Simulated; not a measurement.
**Rb (Im-3m, 1 atom in the cell): phonon inputs changed**

Wanted: the effect of changed and faulty phonon settings on Rb (Im-3m, 1 atom in the cell).

Program: an electronic-structure code. Level of theory: DFT PBEsol, scalar-relativistic, plane waves, PAW; PAW set soft_1. Results are calculated unless marked as measured.

The database entry behind the starting cell lists a temperature near 78 K, so it need not match the best structure at ambient conditions.

## 1. The starting structure

It takes space group Im-3m (No. 229, cubic). The conventional cell has a = 5.569 Å, b = 5.569 Å, c = 5.569 Å, α = 90.00°, β = 90.00°, γ = 90.00°. Nearest to Rb lie 8 Rb at 4.82 Å.

## 2. Response at finite wavevector

The cell comes from relaxations at this level that are not shown. Stability and thermal properties need the whole zone. Linear response on a 4×4×4 q mesh gives force constants as far as a supercell of that size would.

Contents of input.yaml:

```yaml
crystal:
  lattice:
    - [-2.7843797536, 2.7843797536, 2.7843797536]
    - [2.7843797536, -2.7843797536, 2.7843797536]
    - [2.7843797536, 2.7843797536, -2.7843797536]
  atoms:
    - { symbol: Rb, position: [0.0, 0.0, 0.0] }
kpoints:
  mp_grid: { grid: [12, 12, 12] }
hamiltonian:
  xc: pbesol
  pseudopotentials: { kind: paw, paw: { folder: soft_1 }, xc_functional: pbe }
scf:
  occupations: { method: methfessel_paxton, width: 0.2 }
output:
  eigenvalues: true
phonons:
  method: dfpt
  qmesh: [4, 4, 4]
  temperatures: { t_max: 1000, t_step: 50 }
  qpath:
    path:
      - [[0.0, 0.0, 0.0], [0.5, -0.5, 0.5], [0.0, 0.0, 0.5], [0.0, 0.0, 0.0], [0.25, 0.25, 0.25], [0.5, -0.5, 0.5]]
      - [[0.25, 0.25, 0.25], [0.0, 0.0, 0.5]]
    npoints: 10
```

On the command line:

```console
> dft run input.yaml --threads 4 --pin off --max-ram 10240MiB --backend cpu --events-out ev --progress --plain --runs-dir out
```

Numbers of over 12 decimals in the logs are rounded to 6 here.

Output:

```text
Engine: dft, x86_64-unknown-linux-gnu
Pseudopotentials: kind: paw
Pseudopotential: Rb, paw, valence charge 9, recommended cutoff 420 eV (normal), soft_1/Rb.paw
Functional definition: PBEsol
  exchange = pbesol_x
  correlation = pbesol_c
Crystal: 1 atoms, lattice volume = 86.347 Å³
Basis set: ecut = 420 eV, 1721 PW (Γ), exchange–correlation on 72×72×72 points (8 copies of the dense FFT grid, shifted against one another)
Bands: 9, of which v1, the nominal top of the filled ones, is band 5 counted from 1 (4 counted from 0)
Symmetry: 48 space group operations
k-points: 72 of 1728
Non-local potential: Rb, projectors of the file, l = 0: 3, l = 1: 2, l = 2: 2
PAW form: soft (Blöchl's): semilocal exchange-correlation on the pseudo side does not see the compensation charge
PAW frozen core: Rb, regenerated for the run's functional, and the local potential with it (the file was generated under x = pbe(κ = 0.804, μ = 0.219515), c = pbe(β = 0.066725))
PAW one-centre angular grid: Rb, 110 points (default); XC on 64 Gauss nodes
Initial density: superposition of atomic densities (chi_scale 0.1, normalization cell)
Initial wavefunctions: pseudopotential atomic-orbital guess
Functional: x = pbesol(κ = 0.804, μ = 0.123457), c = pbesol(β = 0.046)
SCF iter   1: F=—  HF=-3217.012478 eV  |F-HF|=—  |Δ(HF+E_count)|=         —  Δρ=2.70e-3  dr2=1.97e-2  ethr=3.10e-3  ⟨swp⟩=5.9  Hψ=4732  notcnv=0
preconditioner: auto → Kerker (q_TF=auto, 1.872 Å⁻¹)  [metal: Δε(μ)=0.041 eV  Ē_g=3.637 eV  σ=0.200 eV  W_gap=0.17  n_scr=12 (ndim 8)  ℏωp=4.0 eV  f_vac=0.000  D(μ)=1.02/eV (n_scr^D=0)]
SCF iter   2: F=—  HF=-3217.009912 eV  |F-HF|=—  |Δ(HF+E_count)|=   2.57e-3  S|Δr|=    0.00e0  Δρ=1.75e-3  dr2=9.26e-3  ethr=2.19e-4  ⟨swp⟩=1.1  Hψ=1233  notcnv=0
SCF iter   3: F=—  HF=-3217.007928 eV  |F-HF|=—  |Δ(HF+E_count)|=   1.98e-3  S|Δr|=    0.00e0  Δρ=6.53e-4  dr2=6.73e-4  ethr=1.03e-4  ⟨swp⟩=2.4  Hψ=884  notcnv=0  defer=2
SCF iter   4: F=—  HF=-3217.008054 eV  |F-HF|=—  |Δ(HF+E_count)|=   1.26e-4  S|Δr|=    0.00e0  Δρ=1.33e-4  dr2=8.31e-6  ethr=7.47e-6  ⟨swp⟩=2.0  Hψ=967  notcnv=0  defer=2
SCF iter   5: F=—  HF=-3217.008059 eV  |F-HF|=—  |Δ(HF+E_count)|=   4.89e-6  S|Δr|=    0.00e0  Δρ=3.23e-5  dr2=1.40e-6  ethr=9.23e-8  ⟨swp⟩=1.6  Hψ=693  notcnv=0  defer=2
SCF iter   6: F=—  HF=-3217.008062 eV  |F-HF|=—  |Δ(HF+E_count)|=   2.78e-6  S|Δr|=    0.00e0  Δρ=7.25e-6  dr2=7.17e-8  ethr=1.55e-8  ⟨swp⟩=2.5  Hψ=867  notcnv=0  defer=2
SCF iter   7: F=—  HF=-3217.008062 eV  |F-HF|=—  |Δ(HF+E_count)|=   9.99e-8  S|Δr|=    0.00e0  Δρ=1.13e-6  dr2=1.35e-9  ethr=7.97e-10  ⟨swp⟩=1.9  Hψ=775  notcnv=0  defer=2
SCF iter   8: F=—  HF=-3217.008062 eV  |F-HF|=—  |Δ(HF+E_count)|=   2.83e-9  S|Δr|=    0.00e0  Δρ=2.01e-7  dr2=3.56e-11  ethr=1.50e-11  ⟨swp⟩=2.4  Hψ=953  notcnv=0  defer=2
SCF iter   9: F=-3217.008062 eV  HF=-3217.008062 eV  |F-HF|=4.55e-13  |Δ(HF+E_count)|=  3.46e-11  S|Δr|=    0.00e0  Δρ=3.42e-8  dr2=8.91e-13  ethr=1.00e-12  ⟨swp⟩=7.3  Hψ=3291  notcnv=0
SCF 1 converged in 9 iterations: F = -3217.008062 eV  dr2 = 8.91e-13
  greatest PAW one-centre occupation: 0.975 electrons in one spin orbital (limit 2), on the Rb atom at site 0 (counted from 0), in its partial waves of l = 0
NSCF: frozen V_eff on 72 k-points
NSCF: frozen V_eff on 163 k-points
DFPT response loops at q = (0, 0, 0) (fractional): preconditioner auto → Kerker (q_TF=auto, 1.872 Å⁻¹) (partly filled bands, converged f_vac=0.000); β = 1.00, the filter's whole step (`scf.mixing.beta` (0.50) is not read by the response loops under this deck's `scf.mixing.preconditioner`; to damp them name `kerker` or `kerker_dos`, under which they read `scf.mixing.beta`, and type it under 1.00, their step now; both keys bind the ground state too); Broyden in place of MSR1
NSCF: frozen V_eff on 1872 k-points
DFPT response loops at q = (0, 0, 0.25) (fractional): mixed as the last ones told, above
NSCF: frozen V_eff on 952 k-points
DFPT response loops at q = (0, 0, -0.5) (fractional): mixed as the last ones told, above
NSCF: frozen V_eff on 3456 k-points
DFPT response loops at q = (0, 0.25, 0.25) (fractional): mixed as the last ones told, above
NSCF: frozen V_eff on 524 k-points
DFPT response loops at q = (0.25, 0.25, 0.25) (fractional): mixed as the last ones told, above
NSCF: frozen V_eff on 1020 k-points
DFPT response loops at q = (0.25, 0.25, -0.25) (fractional): mixed as the last ones told, above
NSCF: frozen V_eff on 1872 k-points
DFPT response loops at q = (0.25, -0.5, -0.5) (fractional): mixed as the last ones told, above
NSCF: frozen V_eff on 326 k-points
DFPT response loops at q = (-0.5, -0.5, -0.5) (fractional): mixed as the last ones told, above
SCF converged after 9 iterations
Stability not checked: this state was not tested for a lower state beside it, because cold or Methfessel-Paxton smearing, or corrected tetrahedra, fill the levels in a way that the test cannot read (fill_not_monotonic; see scf.lower_state_search)
Free energy (F): -3217.008062 eV
Harris-Foulkes:  -3217.008062 eV  (|F-HF|=4.55e-13)
Internal energy: -3217.006598 eV  (E = F + TS)
E sigma→0 (E₀):  -3217.007696 eV
Entropy (-TS):   -0.001464 eV (-1.464 meV/atom)
Fermi energy:    2.106838 eV
--- Per-component energies (eV) ---
  E_band       = -116.870097
  E_kinetic    = 179.147174
  E_local      = -702.184369  (includes V_loc(G=0)·N_el)
  E_nonlocal   = 189.595016
  E_hartree    = 192.308082
  E_xc         = -121.315291
  E_vxc        = -126.654278  (∫ρ·V_xc dr)
  E_paw        = -2573.563902  (= ΣΔE_a)
  E_vpaw       = -41.389770  (= ΣTr[D̂ρ^β])
  E_aug_tail   = -0.000018  (compensation charges beyond the density's cutoff)
  E_ewald      = -381.116960
  E_core_change = 0.123671  (= ΣΔE_core)
  E_smearing   = -0.001464  (= −TS)
  E_closure    = 0.000000  (closes the sum)
  Σ components = -3217.008062   (vs F -3217.008062, Δ=0.00e0)
--- Band table (eV; the first three rows and the last of 72) ---
  k-point 0: bands = ["-26.7145", "-10.7529", "-10.7529", "-10.7529", "0.0661", "5.8415", "5.8415", "5.8415", "6.8250"]
  k-point 1: bands = ["-26.7141", "-10.7609", "-10.7555", "-10.7529", "0.1523", "5.7128", "5.7202", "5.9219", "6.6365"]
  k-point 2: bands = ["-26.7131", "-10.7825", "-10.7625", "-10.7529", "0.4052", "5.2396", "5.4459", "6.1605", "6.5492"]
  k-point 71: bands = ["-26.7047", "-10.8354", "-10.8354", "-10.8354", "3.3415", "3.3415", "5.4876", "5.4876", "5.4876"]
--- Phonons (Γ-DFPT): 1 representative perturbation + reference (Σ response iterations 3) ---
  ASR residual: 8.240e-5 → 0.000e0 eV/Å²; symmetrization residual: 3.824e-15 eV/Å²
  ASR residual per site (eV/Å²): 8.24e-5
  Γ frequencies (cm⁻¹): 0.00 0.00 0.00
--- Phonons (arbitrary-q DFPT): 8 irreducible q on the 4×4×4 mesh ---
  q = [0.0000, 0.0000, 0.0000] (star 1, of the zone-centre solve; hermiticity 5.77e-12, symmetrization 4.41e-11): 0.00 0.00 0.00
  q = [0.0000, 0.0000, 0.2500] (star 12, 2 solved perturbations in 1446 linear systems a pass and spin channel, the states on 936 of 1728 k-point pairs; hermiticity 1.39e-12, symmetrization 2.46e-12): 6.63 21.65 34.17
  q = [0.0000, 0.0000, -0.5000] (star 6, 2 solved perturbations in 756 linear systems a pass and spin channel, the states on 476 of 1728 k-point pairs; hermiticity 7.64e-13, symmetrization 1.18e-12): 8.94 30.75 49.56
  q = [0.0000, 0.2500, 0.2500] (star 24, 2 solved perturbations in 2664 linear systems a pass and spin channel, the states on 1728 of 1728 k-point pairs; hermiticity 8.31e-6, symmetrization 4.70e-13): 18.56 34.50 45.38
  q = [0.2500, 0.2500, 0.2500] (star 2, 1 solved perturbation on 262 of 1728 k-point pairs; hermiticity 4.89e-13, symmetrization 2.20e-12): 36.97 36.97 36.97
  q = [0.2500, 0.2500, -0.2500] (star 6, 2 solved perturbations in 804 linear systems a pass and spin channel, the states on 510 of 1728 k-point pairs; hermiticity 1.30e-12, symmetrization 1.06e-12): 31.46 31.46 34.80
  q = [0.2500, -0.5000, -0.5000] (star 12, 2 solved perturbations in 1446 linear systems a pass and spin channel, the states on 936 of 1728 k-point pairs; hermiticity 9.21e-13, symmetrization 5.72e-13): 31.83 39.13 47.68
  q = [-0.5000, -0.5000, -0.5000] (star 1, 1 solved perturbation on 163 of 1728 k-point pairs; hermiticity 2.56e-13, symmetrization 2.15e-12): 46.02 46.02 46.02
  sum rule: each row above includes the acoustic sum rule's correction from the zone centre's row sums; it moved no ω² by more than (0.51 cm⁻¹)²
  mesh force constants: q→R imaginary residual 0.00e0; ASR residual 8.240e-5 → 0.000e0 eV/Å²; symmetrization residual 2.220e-16 eV/Å²
  interpolated dispersion: 62 rows × 3 modes
  density of states and harmonic sums: on the 16×16×16 q-mesh, interpolated from the force constants of a 4×4×4 supercell (no non-analytic term)
  largest difference from the sums on the solved wave vectors: F 9.57e-3 eV, S 1.35e-5 and C_V 3.98e-6 eV/K
  zero-point energy: 0.005886 eV/cell   skipped modes (ω ≤ 0): 3   left out of the sums: 2.44e-4 of the cell's modes: C_V's classical limit lies that fraction below 3 k_B per atom; for a crystal, a wire or a layer, F and S can be off by more, and a phonons.interpolated_qmesh denser along its periods is the remedy for the sampling
```

Run time: 81 s. Hardware: 4 threads of Intel Xeon Platinum 8488C (Sapphire Rapids), shared host; peak memory 2.6 GiB.

Reading the cycles: dr2 is the Hartree energy of the density residual (eV), the measure of convergence; HF is the Harris–Foulkes estimate of the energy, which meets the free energy F at convergence.

Numbers from this step:

```yaml
volume_per_atom: 86.35 Å³
gap_on_the_k_mesh: 0 eV
sum_rule_residual_before_enforcement: 8.24e-5 eV/Å²
lowest_frequency_on_the_path: 0 cm⁻¹
highest_frequency_on_the_path_or_at_a_solved_wavevector: 49.6 cm⁻¹
mean_frequency: 31.7 cm⁻¹
debye_temperature_second_moment: 63 K
logarithmic_mean_frequency: 28.9 cm⁻¹
lowest_mode_on_the_q_mesh_acoustic_modes_at_gamma_apart: 6.63 cm⁻¹
zero_point_energy_per_atom: 5.89 meV
heat_capacity_at_300_k: 24.88 J/(mol atoms K)
vibrational_entropy_at_300_k: 74.25 J/(mol atoms K)
```

Frequencies (cm⁻¹) solved at each irreducible wavevector; negative means imaginary. Frequencies by wavevector, by row:

| q in reciprocal lattice units | star | mode 1 | mode 2 | mode 3 |
| --- | --- | --- | --- | --- |
| 0 0 0 | 1 | 0 | 0 | 0 |
| 0 0 0.25 | 12 | 6.6 | 21.6 | 34.2 |
| 0 0 -0.5 | 6 | 8.9 | 30.8 | 49.6 |
| 0 0.25 0.25 | 24 | 18.6 | 34.5 | 45.4 |
| 0.25 0.25 0.25 | 2 | 37 | 37 | 37 |
| 0.25 0.25 -0.25 | 6 | 31.5 | 31.5 | 34.8 |
| 0.25 -0.5 -0.5 | 12 | 31.8 | 39.1 | 47.7 |
| -0.5 -0.5 -0.5 | 1 | 46 | 46 | 46 |

Symmetry leaves 8 wavevectors to solve. The lowest mode among them, the acoustic zeros apart, lies at q = (0, 0, 0.25) and is real, 6.6 cm⁻¹.

## 3. Test: fixed occupations

The change under test: fixed occupations. Fixed occupations suit insulators. Against the base run the input also has a 2×2×2 q mesh and a cap on SCF iterations.

This step: DFT PBEsol, scalar-relativistic, plane waves, PAW.

input.yaml: that of step 2 with these lines changed.

```diff
@@ -13,3 +13,4 @@
 scf:
-  occupations: { method: methfessel_paxton, width: 0.2 }
+  occupations: { method: fixed }
+  max_iter: 100
 output:
@@ -18,3 +19,3 @@
   method: dfpt
-  qmesh: [4, 4, 4]
+  qmesh: [2, 2, 2]
   temperatures: { t_max: 1000, t_step: 50 }
```

Output:

```text
Error: inconsistent input (scf.occupations.method, magnetization): a σ = 0 step fill (method: fixed, or a smearing width below the step floor) cannot realise an odd electron count (9) without a locked total moment — the per-k integer fill puts the same N_el/2 bands in each spin channel; set magnetization.spin_polarized: true with magnetization.spin_locking.lock_magnetization: hard and an odd magnetization.initial_magnetization (the unpaired electron then fills one channel), or use a smearing method with a finite width, such as fermi_dirac
```

Wall time 0.1 s (4 threads); peak memory 0.072 GiB.

The input was rejected at the start.

The program's message: “Error: inconsistent input (scf.occupations.method, magnetization): a σ = 0 step fill (method: fixed, or a smearing width below the step floor) cannot realise an odd electron count (9) without a locked …”

The fault put into the input: fixed occupations on a metal.

## 4. Test: Fermi-Dirac smearing 0.25 eV

The change under test: Fermi-Dirac smearing 0.25 eV. Smearing changes how the states near the Fermi level or the gap screen a displacement. Against the base run the input also has a 2×2×2 q mesh.

This step: DFT PBEsol, scalar-relativistic, plane waves, PAW; PAW set soft_1.

input.yaml: that of step 3 with these lines changed.

```diff
@@ -13,4 +13,3 @@
 scf:
-  occupations: { method: fixed }
-  max_iter: 100
+  occupations: { method: fermi_dirac, width: 0.25 }
 output:
```

Output:

```text
band count auto-derived: 10 (N_el = 9.0; filled up to band 5; 9 by the electrons, moments and atoms)
[...]
Crystal: 1 atoms, lattice volume = 86.347 Å³
Basis set: ecut = 420 eV, 1721 PW (Γ), exchange–correlation on 72×72×72 points (8 copies of the dense FFT grid, shifted against one another)
Bands: 10, of which v1, the nominal top of the filled ones, is band 5 counted from 1 (4 counted from 0)
Symmetry: 48 space group operations
k-points: 72 of 1728
[...]
SCF iter   1: F=—  HF=-3217.104098 eV  |F-HF|=—  |Δ(HF+E_count)|=         —  Δρ=2.67e-3  dr2=1.91e-2  ethr=3.10e-3  ⟨swp⟩=6.4  Hψ=5093  notcnv=0
[...]
SCF iter   9: F=-3217.099608 eV  HF=-3217.099608 eV  |F-HF|=1.82e-12  |Δ(HF+E_count)|=  4.00e-11  Δρ=3.04e-8  dr2=7.42e-13  ethr=1.00e-12  ⟨swp⟩=6.4  Hψ=3288  notcnv=0
the search or the solves at the SCF's close seem to have found levels that the self-consistency loop had missed (the run counts 1). By its estimate they hold under 1e-12 electrons; where the run keeps them, the occupations were computed again with them
SCF 1 converged in 9 iterations: F = -3217.099608 eV  dr2 = 7.42e-13
[...]
NSCF: frozen V_eff on 72 k-points
[...]
SCF converged after 9 iterations
Free energy (F): -3217.099608 eV
[...]
Internal energy: -3216.920284 eV  (E = F + TS)
E sigma→0 (E₀):  -3217.009946 eV
Entropy (-TS):   -0.179324 eV (-179.324 meV/atom)
Fermi energy:    2.066952 eV
[...]
--- Band table (eV; the first three rows and the last of 72) ---
[...]
ASR residual: 9.806e-6 → 0.000e0 eV/Å²; symmetrization residual: 2.350e-15 eV/Å²
  ASR residual per site (eV/Å²): 9.81e-6
  Γ frequencies (cm⁻¹): 0.00 0.00 0.00
--- Phonons (arbitrary-q DFPT): 3 irreducible q on the 2×2×2 mesh ---
[...]
interpolated dispersion: 62 rows × 3 modes
[...]
```

Run time: 16 s. Hardware: 4 threads; peak memory 1.1 GiB; 59 s of CPU time.

Numbers from this step:

```
sum-rule residual before enforcement                    : 9.81e-6 eV/Å²
highest frequency on the path or at a solved wavevector : 49.24 cm⁻¹
mean frequency                                          : 31.8 cm⁻¹
logarithmic mean frequency                              : 29.2 cm⁻¹
lowest mode on the q mesh (acoustic modes at Γ apart)   : 10.33 cm⁻¹
zero-point energy per atom                              : 5.91 meV
vibrational entropy at 300 K                            : 73.96 J/(mol atoms K)
```

Frequencies (cm⁻¹) solved at each irreducible wavevector; negative means imaginary. Frequencies by wavevector, by row:

| q in reciprocal lattice units | star | mode 1 | mode 2 | mode 3 |
| --- | --- | --- | --- | --- |
| 0 0 0 | 1 | 0 | 0 | 0 |
| 0 0 -0.5 | 6 | 10.3 | 31.2 | 49.2 |
| -0.5 -0.5 -0.5 | 1 | 46.1 | 46.1 | 46.1 |

With Fermi-Dirac smearing 0.25 eV the modes at the wavevectors that both meshes hold move by up to 1.4 cm⁻¹.

(Part 1 of 2 ends here.)

[Logs are printed without paths, hosts, clocks, repeated set-up lines and the standing remarks that a program may print on its own settings, such as how far it seeks lower states.]

[Hosts, paths, dates, database ids (printed as entryN), source tags and the programs' standing remarks are cut or masked in the printed files.]
